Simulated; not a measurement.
# V_F (site 2) in YF3 (Pnma), charge −1

One charge state (−1) of a vacancy in YF3 (Pnma), run in a cell of 64 host atoms with 1 F taken out.

Program: an electronic-structure code. Level of theory: plane-wave PAW DFT, PBEsol; relaxation and single points of a defect supercell at fixed charge in a uniform background. Results are calculated unless marked as measured.

## (1) Set-up

The cell holds 63 atoms: 16 Y and 47 F. Its edges and angles: a = 9.320 Å, b = 9.320 Å, c = 8.738 Å, α = 90.0°, β = 90.0°, γ = 85.6°. It derives from YF3 (space group Pnma). Nearest the centre at fractional (0.614, 0.449, 0.689): Y36 at 2.28 Å, Y40 at 2.28 Å, Y37 at 2.30 Å, F47 at 2.50 Å, F42 at 2.56 Å, F22 at 2.57 Å, F59 at 2.58 Å, F28 at 2.58 Å. The cell carries charge −1.

Structure file:

```xyz
63
Lattice="6.3310 6.8394 0.0000 -6.3310 6.8394 0.0000 0.0000 0.0000 8.7381" Properties=species:S:1:pos:R:3 pbc="T T T"
Y    -2.3368    5.1295    4.1010
Y     3.9943    5.1295    4.1010
Y    -0.8287    1.7098    1.9165
Y    -0.8287    8.5492    1.9165
Y     0.8287    5.1295    2.4525
Y     0.8287   11.9689    2.4525
Y    -3.9943    8.5492    0.2680
Y     2.3368    8.5492    0.2680
F     1.0450    2.9878    1.6515
F     1.0450    9.8272    1.6515
F     2.1205    3.8515    3.8360
F     2.1205   10.6909    3.8360
F    -2.1205    7.2712    0.5330
F     4.2105    7.2712    0.5330
F    -1.0450    6.4075    2.7175
F     5.2860    6.4075    2.7175
F    -3.0192    8.5492    2.5753
F     3.3118    8.5492    2.5753
F    -0.1463    5.1295    0.3908
F    -0.1463   11.9689    0.3908
F     0.1463    1.7098    3.9782
F     0.1463    8.5492    3.9782
F    -3.3118    5.1295    1.7937
F     3.0192    5.1295    1.7937
F    -5.2860    7.2712    1.6515
F     1.0450    7.2712    1.6515
F    -4.2105    6.4075    3.8360
F     2.1205    6.4075    3.8360
F    -2.1205    2.9878    0.5330
F    -2.1205    9.8272    0.5330
F    -1.0450    3.8515    2.7175
F    -1.0450   10.6909    2.7175
Y    -2.3368    5.1295    8.4700
Y     3.9943    5.1295    8.4700
Y    -0.8287    1.7098    6.2855
Y    -0.8287    8.5492    6.2855
Y     0.8287    5.1295    6.8216
Y     0.8287   11.9689    6.8216
Y    -3.9943    8.5492    4.6370
Y     2.3368    8.5492    4.6370
F     1.0450    2.9878    6.0206
F     1.0450    9.8272    6.0206
F     2.1205    3.8515    8.2051
F     2.1205   10.6909    8.2051
F    -2.1205    7.2712    4.9020
F     4.2105    7.2712    4.9020
F    -1.0450    6.4075    7.0865
F     5.2860    6.4075    7.0865
F    -3.0192    8.5492    6.9444
F     3.3118    8.5492    6.9444
F    -0.1463    5.1295    4.7598
F    -0.1463   11.9689    4.7598
F     0.1463    1.7098    8.3472
F     0.1463    8.5492    8.3472
F    -3.3118    5.1295    6.1627
F     3.0192    5.1295    6.1627
F    -5.2860    7.2712    6.0206
F    -4.2105    6.4075    8.2051
F     2.1205    6.4075    8.2051
F    -2.1205    2.9878    4.9020
F    -2.1205    9.8272    4.9020
F    -1.0450    3.8515    7.0865
F    -1.0450   10.6909    7.0865
```

Screening for the image-charge correction: ε∞ = (2.82, 2.74, 2.68), ε0 = (10.04, 9.91, 15.72), from a response run on this crystal (DFPT, PBEsol) at that run's own cell.

The cell's shortest repeat is 8.7 Å.

## (2) Relaxing the atoms, PBEsol

Each atom starts 0.05 Å or so off its site in a random direction. Forces are taken at one point at (¼, ¼, ¼). The cell holds 1 electron more than the neutral one, with a uniform background that keeps it neutral on the whole.

File qm1.relax/input.yaml:

```yaml
crystal:
  lattice:
    - [6.33103595, 6.83936158, 0.0]
    - [-6.33103595, 6.83936158, 0.0]
    - [0.0, 0.0, 4.36903083]
  atoms:
    - { symbol: "Y", position: [0.19045052, 0.55954948, 0.93865484] }
    - { symbol: "Y", position: [0.69045052, 0.05954948, 0.93865484] }
    - { symbol: "Y", position: [0.05954948, 0.19045052, 0.43865484] }
    - { symbol: "Y", position: [0.55954948, 0.69045052, 0.43865484] }
    - { symbol: "Y", position: [0.44045052, 0.30954948, 0.56134516] }
    - { symbol: "Y", position: [0.94045052, 0.80954948, 0.56134516] }
    - { symbol: "Y", position: [0.30954948, 0.94045052, 0.06134516] }
    - { symbol: "Y", position: [0.80954948, 0.44045052, 0.06134516] }
    - { symbol: F, position: [0.30095837, 0.13589913, 0.3780092] }
    - { symbol: F, position: [0.80095837, 0.63589913, 0.3780092] }
    - { symbol: F, position: [0.44904163, 0.11410087, 0.8780092] }
    - { symbol: F, position: [0.94904163, 0.61410087, 0.8780092] }
    - { symbol: F, position: [0.36410087, 0.69904163, 0.1219908] }
    - { symbol: F, position: [0.86410087, 0.19904163, 0.1219908] }
    - { symbol: F, position: [0.38589913, 0.55095837, 0.6219908] }
    - { symbol: F, position: [0.88589913, 0.05095837, 0.6219908] }
    - { symbol: F, position: [0.38655222, 0.86344778, 0.58945129] }
    - { symbol: F, position: [0.88655222, 0.36344778, 0.58945129] }
    - { symbol: F, position: [0.36344778, 0.38655222, 0.08945129] }
    - { symbol: F, position: [0.86344778, 0.88655222, 0.08945129] }
    - { symbol: F, position: [0.13655222, 0.11344778, 0.91054871] }
    - { symbol: F, position: [0.63655222, 0.61344778, 0.91054871] }
    - { symbol: F, position: [0.11344778, 0.63655222, 0.41054871] }
    - { symbol: F, position: [0.61344778, 0.13655222, 0.41054871] }
    - { symbol: F, position: [0.11410087, 0.94904163, 0.3780092] }
    - { symbol: F, position: [0.61410087, 0.44904163, 0.3780092] }
    - { symbol: F, position: [0.13589913, 0.80095837, 0.8780092] }
    - { symbol: F, position: [0.63589913, 0.30095837, 0.8780092] }
    - { symbol: F, position: [0.05095837, 0.38589913, 0.1219908] }
    - { symbol: F, position: [0.55095837, 0.88589913, 0.1219908] }
    - { symbol: F, position: [0.19904163, 0.36410087, 0.6219908] }
    - { symbol: F, position: [0.69904163, 0.86410087, 0.6219908] }
  supercell: [1, 1, 2]
  defects: [{ vacancy: 57 }]
total_charge: -1
basis:
  ecutwfc: 420
  xc_grid: 2
hamiltonian:
  xc: pbesol
kpoints:
  mp_grid: { grid: [1, 1, 1], shift: [0.25, 0.25, 0.25] }
scf:
  occupations: { method: fixed }
  max_iter: 100
output:
  forces: true
  charged_corrections: { epsilon: [2.82, 2.74, 2.68], static_epsilon: [10.04, 9.91, 15.72] }
relax:
  f_tol: 0.02
  max_steps: 80
  random_displacement: { amplitude: 0.05, seed: 3888 }
checkpoint:
  write: "../qm1.relax.run"
  compress: false
  write_wavefunctions: true
  write_every: 100000
```

On the command line:

```sh
dft run input.yaml --threads 4 --pin off --max-ram 7536MiB --backend cpu --events-out ev --progress --plain --runs-dir out
```

Numbers of over 12 decimals in the logs are rounded to 6 here.

Log:

```text
[... repeated set-up lines and file paths are left out, and long positions are rounded to six places ...]
Engine: dft, aarch64-unknown-linux-gnu
Pseudopotentials: kind: paw
Pseudopotential: Y, paw, valence charge 11, recommended cutoff 420 eV (normal), Y.paw
Pseudopotential: F, paw, valence charge 7, recommended cutoff 420 eV (normal), F.paw
Functional definition: PBEsol
  exchange = pbesol_x
  correlation = pbesol_c
Crystal: 63 atoms, lattice volume = 756.720 Å³
Basis set: ecut = 420 eV, 14795 PW (Γ), exchange–correlation on 128×128×120 points (8 copies of the dense FFT grid, shifted against one another)
Bands: 316, of which v1, the nominal top of the filled ones, is band 253 counted from 1 (252 counted from 0)
Symmetry: 1 space group operations
k-points: 1
Non-local potential: Y, projectors of the file, l = 0: 3, l = 1: 2, l = 2: 2, l = 3: 1
Non-local potential: F, projectors of the file, l = 0: 2, l = 1: 2, l = 2: 1
PAW form: soft (Blöchl's): semilocal exchange-correlation on the pseudo side does not see the compensation charge
PAW frozen core: Y, regenerated for the run's functional, and the local potential with it (the file was generated under x = pbe(κ = 0.804, μ = 0.219515), c = pbe(β = 0.066725))
PAW frozen core: F, regenerated for the run's functional, and the local potential with it (the file was generated under x = pbe(κ = 0.804, μ = 0.219515), c = pbe(β = 0.066725))
PAW one-centre angular grid: Y, 590 points (default); XC on 64 Gauss nodes
PAW one-centre angular grid: F, 110 points (default); XC on 64 Gauss nodes
Initial density: superposition of atomic densities (neutral atoms scaled as one to the charged cell's electrons: chi_scale 0, normalization atom), corrected by the library's trained network
Initial wavefunctions: pseudopotential atomic-orbital guess
Functional: x = pbesol(κ = 0.804, μ = 0.123457), c = pbesol(β = 0.046)
SCF iter   1: F=—  HF=-98459.959989 eV  |F-HF|=—  |Δ(HF+E_count)|=         —  Δρ=2.82e-2  dr2=8.34e0  ethr=1.77e-3  ⟨swp⟩=4.0  Hψ=867  notcnv=0  defer=61
preconditioner: auto → Resta (q_TF=auto, 2.551 Å⁻¹)  ε∞=3.9  [insulator: Δε(μ)=2.582 eV  Ē_g=17.395 eV  n_scr=218 (ndim 8)  ℏωp=29.4 eV  f_vac=0.032  ε∞_Penn≈3.9]
SCF iter   2: F=—  HF=-98457.939167 eV  |F-HF|=—  |Δ(HF+E_count)|=    2.02e0  Δρ=8.54e-3  dr2=1.88e0  ethr=1.65e-3  ⟨swp⟩=3.0  Hψ=493  notcnv=0  defer=59
SCF iter   3: F=—  HF=-98457.455171 eV  |F-HF|=—  |Δ(HF+E_count)|=   4.84e-1  Δρ=4.45e-3  dr2=5.04e-1  ethr=3.71e-4  ⟨swp⟩=3.0  Hψ=351  notcnv=0  defer=61
SCF iter   4: F=—  HF=-98457.287355 eV  |F-HF|=—  |Δ(HF+E_count)|=   1.68e-1  Δρ=1.15e-3  dr2=1.45e-2  ethr=9.97e-5  ⟨swp⟩=3.0  Hψ=500  notcnv=0  defer=61
SCF iter   5: F=—  HF=-98457.287329 eV  |F-HF|=—  |Δ(HF+E_count)|=   2.69e-5  Δρ=7.64e-4  dr2=4.87e-3  ethr=2.87e-6  ⟨swp⟩=3.0  Hψ=583  notcnv=0  defer=61
SCF iter   6: F=—  HF=-98457.287574 eV  |F-HF|=—  |Δ(HF+E_count)|=   2.45e-4  Δρ=2.51e-4  dr2=5.95e-4  ethr=9.63e-7  ⟨swp⟩=3.0  Hψ=462  notcnv=0  defer=61
SCF iter   7: F=—  HF=-98457.287466 eV  |F-HF|=—  |Δ(HF+E_count)|=   1.08e-4  Δρ=7.22e-5  dr2=4.06e-5  ethr=1.18e-7  ⟨swp⟩=3.0  Hψ=462  notcnv=0  defer=61
SCF iter   8: F=-98457.287473 eV  HF=-98457.287474 eV  |F-HF|=2.90e-7  |Δ(HF+E_count)|=   7.19e-6  Δρ=2.04e-5  dr2=3.78e-6  ethr=1.98e-9  ⟨swp⟩=5.0  Hψ=826  notcnv=0
SCF 1 converged in 8 iterations: F = -98457.287473 eV  dr2 = 3.78e-6
  greatest PAW one-centre occupation: 0.993 electrons in one spin orbital (limit 2), on the Y atom at site 34 (counted from 0), in its partial waves of l = 0
relax step   1: F+E_penalty+E_count = -98457.28747332 eV  Δ(F+E_penalty+E_count) = +0.000e0 eV  max|allowed force component| = 1.748e0 eV/Å  Δτ_max = 0.0000 Å  (8 SCF iters, dr2 threshold 1.00e-5 eV, accepted)
[... the SCF cycles and remarks between the steps are left out from here to the last step ...]
relax step   2: F+E_penalty+E_count = -98458.01233661 eV  Δ(F+E_penalty+E_count) = -7.249e-1 eV  max|allowed force component| = 5.881e-1 eV/Å  Δτ_max = 0.1841 Å  (6 SCF iters, dr2 threshold 1.00e-4 eV, accepted)
relax step   3: F+E_penalty+E_count = -98458.23720490 eV  Δ(F+E_penalty+E_count) = -2.249e-1 eV  max|allowed force component| = 2.414e-1 eV/Å  Δτ_max = 0.0622 Å  (5 SCF iters, dr2 threshold 2.16e-5 eV, accepted)
relax step   4: F+E_penalty+E_count = -98458.29298237 eV  Δ(F+E_penalty+E_count) = -5.578e-2 eV  max|allowed force component| = 7.646e-2 eV/Å  Δτ_max = 0.0344 Å  (5 SCF iters, dr2 threshold 6.60e-6 eV, accepted)
relax step   5: F+E_penalty+E_count = -98458.29948255 eV  Δ(F+E_penalty+E_count) = -6.500e-3 eV  max|allowed force component| = 3.847e-2 eV/Å  Δτ_max = 0.0236 Å  (6 SCF iters, dr2 threshold 5.86e-7 eV, accepted)
relax step   6: F+E_penalty+E_count = -98458.30004547 eV  Δ(F+E_penalty+E_count) = -5.629e-4 eV  max|allowed force component| = 3.863e-2 eV/Å  Δτ_max = 0.0148 Å  (6 SCF iters, accepted)
SCF iter   1: F=—  HF=-98458.301082 eV  |F-HF|=—  |Δ(HF+E_count)|=         —  Δρ=8.24e-4  dr2=4.69e-3  ethr=8.21e-6  ⟨swp⟩=6.0  Hψ=623  notcnv=0  defer=61
SCF iter   2: F=—  HF=-98458.299977 eV  |F-HF|=—  |Δ(HF+E_count)|=   1.10e-3  Δρ=3.86e-4  dr2=9.16e-4  ethr=9.27e-7  ⟨swp⟩=2.0  Hψ=340  notcnv=0  defer=61
SCF iter   3: F=—  HF=-98458.299747 eV  |F-HF|=—  |Δ(HF+E_count)|=   2.30e-4  Δρ=1.04e-4  dr2=5.61e-5  ethr=1.81e-7  ⟨swp⟩=2.0  Hψ=493  notcnv=0  defer=59
SCF iter   4: F=—  HF=-98458.300895 eV  |F-HF|=—  |Δ(HF+E_count)|=   1.15e-3  Δρ=3.91e-5  dr2=8.47e-6  ethr=1.11e-8  ⟨swp⟩=2.0  Hψ=498  notcnv=0  defer=59
SCF iter   5: F=—  HF=-98458.300894 eV  |F-HF|=—  |Δ(HF+E_count)|=   7.01e-7  Δρ=8.03e-6  dr2=5.48e-7  ethr=1.67e-9  ⟨swp⟩=2.0  Hψ=498  notcnv=0  defer=59
SCF iter   6: F=-98458.300894 eV  HF=-98458.300894 eV  |F-HF|=4.96e-8  |Δ(HF+E_count)|=   1.12e-7  Δρ=4.08e-6  dr2=7.92e-8  ethr=1.98e-11  ⟨swp⟩=5.0  Hψ=969  notcnv=0
SCF 7 converged in 6 iterations: F = -98458.300894 eV  dr2 = 7.92e-8
relax step   7: F+E_penalty+E_count = -98458.30089428 eV  Δ(F+E_penalty+E_count) = -8.488e-4 eV  max|allowed force component| = 1.528e-2 eV/Å  Δτ_max = 0.0186 Å  (6 SCF iters, accepted)
NSCF: frozen V_eff on 1 k-points
the band table was solved once a step of the walk had ended and its energy, with any forces and stress, was formed, with the checks that follow a solve (1318 applications of the Hamiltonian). They found nothing against the state; [...]
SCF converged after 6 iterations
Free energy (F): -98458.300894 eV
Harris-Foulkes:  -98458.300894 eV  (|F-HF|=4.96e-8)
Internal energy: -98458.300894 eV  (E = F + TS)
E sigma→0 (E₀):  -98458.300894 eV
Fermi energy:    11.544878 eV
--- Per-component energies (eV) ---
  E_band       = -2581.590721
  E_kinetic    = 14611.859768
  E_local      = -32655.902175  (includes V_loc(G=0)·N_el)
  E_nonlocal   = 4285.661727
  E_hartree    = 11569.029366
  E_xc         = -6481.888601
  E_vxc        = -7989.030232  (∫ρ·V_xc dr)
  E_paw        = -53481.566065  (= ΣΔE_a)
  E_vpaw       = -3972.325337  (= ΣTr[D̂ρ^β])
  E_aug_tail   = 0.096213  (compensation charges beyond the density's cutoff)
  E_ewald      = -36309.966296
  E_core_change = 4.375168  (= ΣΔE_core)
  E_smearing   = -0.000000  (= −TS)
  E_closure    = -0.000000  (closes the sum)
  E_deformation_potential = -16.824090  (in the stress; not in F)
  Σ components = -98458.300894   (vs F -98458.300894, Δ=0.00e0)
--- Forces (eV/Å), atoms counted from 1 ---
  atom   1  Y     -0.00576030     0.00450295    -0.01055148
  atom   2  Y     -0.00423691    -0.00091859    -0.00853674
  [... 19 atoms left out ...]
  atom  22  F      0.00325082    -0.00260322     0.00330663
  [... 5 atoms left out ...]
  atom  28  F      0.00010294     0.00637577    -0.00273105
  [... 7 atoms left out ...]
  atom  36  Y     -0.00196503     0.00842124    -0.00481911
  atom  37  Y      0.00358077    -0.01405499     0.01248058
  [... 2 atoms left out ...]
  atom  40  Y      0.01442582     0.01528288    -0.00145800
  [... 1 atom left out ...]
  atom  42  F     -0.00257783     0.00432668    -0.00325223
  [... 4 atoms left out ...]
  atom  47  F     -0.00014003    -0.00029922    -0.00294098
  [... 2 atoms left out ...]
  atom  50  F      0.00317840    -0.00267206     0.00426677
  atom  51  F     -0.00240425     0.00268480     0.00442301
  [... 7 atoms left out ...]
  atom  59  F      0.00588331     0.00769863    -0.00187067
  [... 4 atoms left out ...]
  max |Σ_I F_I| component: 3.19e-5 eV/Å
--- Charged-cell corrections in eV (Makov–Payne, q = -1.000 e, ε = [10.040, 9.910, 15.720]) ---
  F (periodic)     = -98458.300894  (uncorrected; the corrections below are reported, never added to it)
  E_corr1          = +0.187644  (monopole, q²α_M/2ε̄L, of the cell on which ε is isotropic)
  F Makov-Payne    = -98458.113250  (F + E_corr1; no measured alignment; for a localised charge, not one spread in a band: unchecked)
  no potential alignment in this run, which stands beside a crystal: run the host's input off dft write-host-input, and read the two finished runs by dft place-levels (neither reads a slab, a wire or a sheet, whose cell leaves a vacuum)
--- Band table (eV) ---
  k-point 0: bands = ["-33.1570", "-33.1443", "-33.1435", "-33.1223", [... 308 left out ...] "15.4380", "15.4577", "15.4923", "15.5122"]
--- Relaxed structure (7 steps of the walk, 7 accepted, 0 SCFs on fresh bases) ---
  F+E_penalty+E_count = -98458.30089428 eV   max|allowed force component| = 1.528e-2 eV/Å
  atoms:
    - { symbol: Y, position: [0.187923, 0.559284, 0.469449] }
    - { symbol: Y, position: [0.690129, 0.058959, 0.469470] }
    [... 19 atoms left out ...]
    - { symbol: F, position: [0.636295, 0.612925, 0.455538] }
    [... 5 atoms left out ...]
    - { symbol: F, position: [0.632045, 0.299364, 0.442400] }
    [... 7 atoms left out ...]
    - { symbol: Y, position: [0.561987, 0.681583, 0.719293] }
    - { symbol: Y, position: [0.450345, 0.316977, 0.774325] }
    [... 2 atoms left out ...]
    - { symbol: Y, position: [0.801626, 0.438650, 0.542066] }
    [... 1 atom left out ...]
    - { symbol: F, position: [0.804789, 0.639071, 0.688648] }
    [... 4 atoms left out ...]
    - { symbol: F, position: [0.385488, 0.552381, 0.812452] }
    [... 2 atoms left out ...]
    - { symbol: F, position: [0.894661, 0.360025, 0.795166] }
    - { symbol: F, position: [0.361164, 0.385763, 0.540239] }
    [... 7 atoms left out ...]
    - { symbol: F, position: [0.632754, 0.296759, 0.944766] }
    [... 4 atoms left out ...]
```

Run time: 73 s. Hardware: 4 threads of Arm Neoverse V2, shared host; peak memory 1.7 GiB.

The steps of the relaxation:

```tsv
step	energy less that of the first step (eV)	largest force component (eV/Å)
1	0.0000	1.7481
2	-0.7249	0.5881
3	-0.9497	0.2414
4	-1.0055	0.0765
5	-1.0120	0.0385
6	-1.0126	0.0386
7	-1.0134	0.0153
```

The atoms that moved most (Å, from the sites as typed, ahead of the random displacement, the mean shift of all atoms taken out):

```tsv
atom	dx	dy	dz	length
Y37	0.019	0.121	-0.058	0.136
F54	-0.100	0.028	0.084	0.134
Y40	-0.036	-0.064	0.097	0.121
Y8	-0.056	-0.029	-0.101	0.120
Y36	0.075	-0.041	-0.003	0.085
F50	0.076	0.035	0.001	0.084
F59	0.010	-0.047	0.047	0.068
F18	0.027	-0.048	0.039	0.067
```

The largest force component ends at 0.0153 eV/Å, within the tolerance of 0.02 eV/Å. The energy fell by 1.01 eV, counted from the randomly displaced start.

Neighbours of the ideal centre at the end:

```tsv
atom	distance (Å)
Y40	2.165
Y37	2.166
Y36	2.200
F47	2.513
F28	2.565
F22	2.566
F42	2.604
F59	2.646
```

(Part 1 of 2 ends here.)

[Logs are printed without paths, hosts, clocks, repeated set-up lines and the standing remarks that a program may print on its own settings, such as how far it seeks lower states.]

[Hosts, paths, dates, database ids (printed as entryN), source tags and the programs' standing remarks are cut or masked in the printed files.]

[A defect's name tells the site on which it was built; relaxed atoms can leave that site.]

[For some hosts the program warned that the k-mesh of the response run may be too coarse for force constants and the static dielectric constant; such warnings are not shown here.]
